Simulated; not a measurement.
# Monolayer CuF2: surface electronic structure, part 3 of 3

How far below the vacuum do the levels of monolayer CuF2 lie, and where along the normal do they sit?

DFT, PBEsol+U, plane-wave PAW, default files, scalar-relativistic (the session's first sound run).

So far: The structure; Relaxation; Layer-resolved bands, DOS and potential.

## Step 3: Layer-resolved bands, DOS and potential (continued)

Regions along c: top from 8.0 to 11.5 Å, middle from 7.0 to 8.0 Å.

States with weight above 0.08 nearest the zero at M of the zone, within the window kept, -7.9 to 4.0 eV (levels that the program groups as degenerate share a row):

| E (eV) | weight, total | weight, top | weight, middle | spin |
| --- | --- | --- | --- | --- |
| -4.26 | 1.00 | 0.17 | 0.66 | up |
| -3.70 | 1.00 | 0.17 | 0.65 | down |
| -2.44 | 1.00 | 0.04 | 0.92 | up |
| -2.21 | 1.00 | 0.04 | 0.92 | down |
| -1.98 | 2.00 | 0.27 | 1.45 | up |
| -1.77 | 2.00 | 0.26 | 1.47 | down |
| -1.42 | 1.00 | 0.04 | 0.92 | up |
| -1.32 | 1.00 | 0.04 | 0.92 | down |
| -0.39 | 1.00 | 0.02 | 0.96 | up |
| 3.09 | 1.00 | 0.01 | 0.98 | down |

States with weight above 0.08 nearest the zero at Γ of the zone, within the window kept, -7.9 to 4.0 eV (levels that the program groups as degenerate share a row):

| E (eV) | weight, total | weight, top | weight, middle | spin |
| --- | --- | --- | --- | --- |
| -4.42 | 1.00 | 0.13 | 0.74 | down |
| -3.51 | 1.00 | 0.20 | 0.58 | up |
| -3.43 | 1.00 | 0.20 | 0.58 | down |
| -2.38 | 1.00 | 0.16 | 0.67 | up |
| -2.29 | 1.00 | 0.16 | 0.67 | down |
| -2.16 | 2.00 | 0.08 | 1.82 | up |
| -2.03 | 2.00 | 0.08 | 1.82 | down |
| 0.39 | 1.00 | 0.01 | 0.97 | down |
| 3.88 | 1.00 | 0.35 | 0.29 | up |
| 3.97 | 1.00 | 0.35 | 0.28 | down |

States with weight above 0.08 nearest the zero at X of the zone, within the window kept, -7.9 to 4.0 eV (levels that the program groups as degenerate share a row):

| E (eV) | weight, total | weight, top | weight, middle | spin |
| --- | --- | --- | --- | --- |
| -2.94 | 1.00 | 0.18 | 0.63 | up |
| -2.86 | 1.00 | 0.10 | 0.80 | up |
| -2.85 | 1.00 | 0.18 | 0.62 | down |
| -2.81 | 1.00 | 0.06 | 0.88 | up |
| -2.72 | 1.00 | 0.06 | 0.88 | down |
| -2.00 | 1.00 | 0.13 | 0.72 | up |
| -1.89 | 1.00 | 0.04 | 0.92 | up |
| -1.78 | 1.00 | 0.13 | 0.73 | down |
| -1.72 | 1.00 | 0.04 | 0.92 | down |
| 1.25 | 1.00 | 0.04 | 0.91 | down |

The largest force component on a free atom is 0.000 eV/Å, so the atoms are at rest for these settings too. At the Fermi level the DOS is 0.00 states/eV a cell, a small value.

## Step 4: With spin–orbit coupling

This step: DFT, PBEsol+U, plane-wave PAW, default files, with spin-orbit coupling.

Spin–orbit coupling splits and shifts levels of heavy atoms, so the bands are solved again with spinors.

The input, input.yaml:

```yaml
crystal:
  lattice:
    - [3.7399336512, 0.0, 0.0]
    - [0.0, 3.7399336512, 0.0]
    - [0.0, 0.0, 15.0]
  atoms:
    - { symbol: Cu, position: [0.5, 0.5, 0.5], spin: 0.6, spin_axis: [0, 0, 1] }
    - { symbol: F, position: [0.0, 0.5, 0.5] }
    - { symbol: F, position: [0.5, 0.0, 0.5] }
magnetization:
  noncollinear: true
  spin_orbit: true
kpoints:
  mp_grid: { grid: [10, 10, 1] }
  band_path:
    path: [[0.5, 0.5, 0.0], [0.0, 0.0, 0.0], [0.5, 0.0, 0.0], [0.5, 0.5, 0.0]]
    npoints: 20
scf:
  occupations: { method: fermi_dirac, width: 0.05 }
  n_extra_bands: 16
hamiltonian:
  xc: pbesol
  pseudopotentials: { kind: paw_fr }
  hubbard: [{ species: Cu, l: d, u_eff: 6 }]
output:
  forces: true
  write_potential: true
  volumetric_format: []
  fatbands: true
```

Run with:

```
$ dft run input.yaml --threads 2 --pin off --max-ram 4096MiB --backend cpu --events-out ev --progress --plain --runs-dir out
```

Numbers of over 12 decimals in the logs are rounded to 6 here.

Output:

```text
[...]
Crystal: 3 atoms, lattice volume = 209.807 Å³
Basis set: ecut = 420 eV, 4099 PW (Γ), exchange–correlation on 50×50×216 points (8 copies of the dense FFT grid, shifted against one another)
Bands: 49, of which v1, the nominal top of the filled ones, is band 33 counted from 1 (32 counted from 0)
Symmetry: 8 space group operations + 8 with time reversal
[...]
k-points: 21 of 100 (time reversal used)
Projection manifold: j_resolved (fully-relativistic pseudo-atomic orbitals)
[...]
Starting moments: Σ|m| = 0.6 μB on 1 of 3 sites
[...]
SCF iter   1: F=—  HF=-8189.095469 eV  |F-HF|=—  |Δ(HF+E_count)|=         —  Δρ=7.51e-2  dr2=9.75e0  dr2_m=7.89e-2  ethr=3.10e-3  |M|=4.75e-1 ∫|m|=4.97e-1 μB  |m|>n=1.8e-1 m-floor=1.8e-1 τ_xc=0.0e0 mc-row=1.8e-1  β_m=0.30  ⟨swp⟩=9.5  Hψ=5923  notcnv=0  defer=112
[...]
SCF iter  20: F=-8187.394957 eV  HF=-8187.394957 eV  |F-HF|=2.81e-8  |Δ(HF+E_count)|=   2.71e-7  Δρ=7.84e-7  dr2=2.07e-10  dr2_m=6.43e-10  ethr=7.27e-12  |M|=9.94e-1 ∫|m|=1.04e0 μB  |m|>n=0.0e0 m-floor=0.0e0 τ_xc=7.9e-4 mc-row=0.0e0  ⟨swp⟩=8.1  Hψ=5647  notcnv=0
SCF 1 converged in 20 iterations: F = -8187.394957 eV  dr2 = 2.07e-10
[...]
SCF converged after 20 iterations
Magnetization: |M| = 0.9938 μB,  M = (+0.0000, -0.0000, +0.9938) μB
Absolute magnetization: 1.0246 μB (∫|m|, with the PAW one-centre terms)
  site 0: m = (-0.0000, -0.0000, +0.7882) μB, |m| = 0.7882 μB  (R = 0.77 Å)
  site 1: m = (+0.0000, -0.0000, +0.0857) μB, |m| = 0.0857 μB  (R = 0.77 Å)
  site 2: m = (+0.0000, +0.0000, +0.0857) μB, |m| = 0.0857 μB  (R = 0.77 Å)
Free energy (F): -8187.394957 eV
[...]
Internal energy: -8187.394953 eV  (E = F + TS)
E sigma→0 (E₀):  -8187.394955 eV
Entropy (-TS):   -0.000004 eV (-0.001 meV/atom)
Fermi energy:    -4.387014 eV
[...]
--- Hubbard shell moments (per corrected site; Tr N, ν in electrons; μ in μ_B) ---
  shell 0: Tr N=9.1548  μ_S=(+0.0000, -0.0000, +0.7632)  μ_L=(+0.0000, +0.0000, +0.1812)  μ=(+0.0000, +0.0000, +0.9444)  ν=0.0656 along (+0.000, -0.000, +1.000)
[...]
--- Band table (eV; the first three rows and the last of 21) ---
  k-point 0: bands = [... 29 lower, -6.5728, -6.5417, -6.4427, -6.4101, -3.9887, -0.5177, -0.4357, 1.4388, ... 12 higher]
  k-point 1: bands = [... 29 lower, -6.6030, -6.5299, -6.5286, -6.3949, -3.8543, -0.3356, -0.2503, 1.5201, ... 12 higher]
  k-point 2: bands = [... 29 lower, -6.6841, -6.5548, -6.4610, -6.3207, -3.5813, 0.1716, 0.2738, 1.7594, ... 12 higher]
  k-point 20: bands = [... 29 lower, -6.1465, -5.8181, -5.7151, -4.7796, -1.3040, 3.1477, 3.1502, 4.3041, ... 12 higher]
Occupation matrices written to <dir>
```

Elapsed: 2.9 min, on 2 threads of Arm Neoverse V1, shared host; peak memory 1.4 GiB; 5.7 min of CPU time.

This step gave:

| Quantity | Value |
| --- | --- |
| free energy | -8187.3950 eV |
| Fermi energy | -4.387 eV |
| gap by band count | 0.7908 eV |
| magnetization | 0.9938 μB |
| absolute magnetization | 1.025 μB |
| symmetry operations | 8 |
| gap on the path | 0.791 eV |
| ionisation potential, upper face | 6.718 eV |
| upper vacuum level less the lowest empty level (Kohn–Sham affinity) | 5.927 eV |
| ionisation potential, lower face | 6.718 eV |

The electronic bands at the labelled points (eV, zero at the Fermi level; v1 is the highest filled band, c1 the lowest empty one):

| point | v4 | v3 | v2 | v1 | c1 |
| --- | --- | --- | --- | --- | --- |
| M | -1.76 | -1.43 | -1.33 | -0.39 | 3.08 |
| halfway | -2.17 | -2.01 | -1.86 | -1.61 | 1.75 |
| Γ | -2.19 | -2.15 | -2.06 | -2.02 | 0.40 |
| halfway | -2.24 | -2.10 | -2.03 | -1.89 | 0.94 |
| X | -2.01 | -1.91 | -1.78 | -1.73 | 1.25 |
| halfway | -1.79 | -1.71 | -1.60 | -1.38 | 2.27 |
| M | -1.76 | -1.43 | -1.33 | -0.39 | 3.08 |

On this path the gap is indirect, 0.79 eV, with the valence top at M and the conduction bottom at Γ. The least direct gap is 2.42 eV.

## Step 5: Summary of results

| Quantity | Value |
| --- | --- |
| work function | 6.34 eV |

**Reading.** The Fermi level of monolayer CuF2 lies 6.34 eV below the vacuum. At 21.2 eV the valence spectrum has its highest listed peaks within 10.8 eV at 2.1 eV (F 2p), 4.8 eV (F 2p) and 5.8 eV (Cu 3d). At 1486.7 eV the valence spectrum has its highest listed peaks within 13 eV at 2.1 eV (F 2p) and 5.7 eV (Cu 3d), and the deeper F 2s line at 21.7 eV is higher still. The shell named is the one with most of the intensity, cross sections included, not always the one with most states there. In the main run, from 1486.7 eV towards hard X-rays the F 2s share grows by 38 points, as its cross section falls more slowly with photon energy than those of the shells it gains on. With spin-orbit coupling on, the gap goes from 0.78 to 0.79 eV. The state is magnetic, reached from one typed start; no other magnetic start was tried. The structure comes from a computed Materials Project entry, not from a measurement. Where the run itself named no band edges, the ionisation potential and affinity are read from the edges along the path. Runs of this task that aren't shown: a run on the same cell and settings as one shown. Where the gap is narrow, the read-outs count from the Fermi level, which lies inside the gap. The metal moments are parallel here, while many such compounds order antiferromagnetically, which changes gaps and band edges.

[Logs are printed without paths, hosts, clocks, repeated set-up lines and the standing remarks that a program may print on its own settings, such as how far it seeks lower states.]

[Hosts, paths, dates, database ids (printed as entryN), source tags and the programs' standing remarks are cut or masked in the printed files.]

[Maps of the electrostatic potential energy from the program leave out the sawtooth potential of an applied field or a dipole correction, so their vacuum need not be flat; work functions include it.]
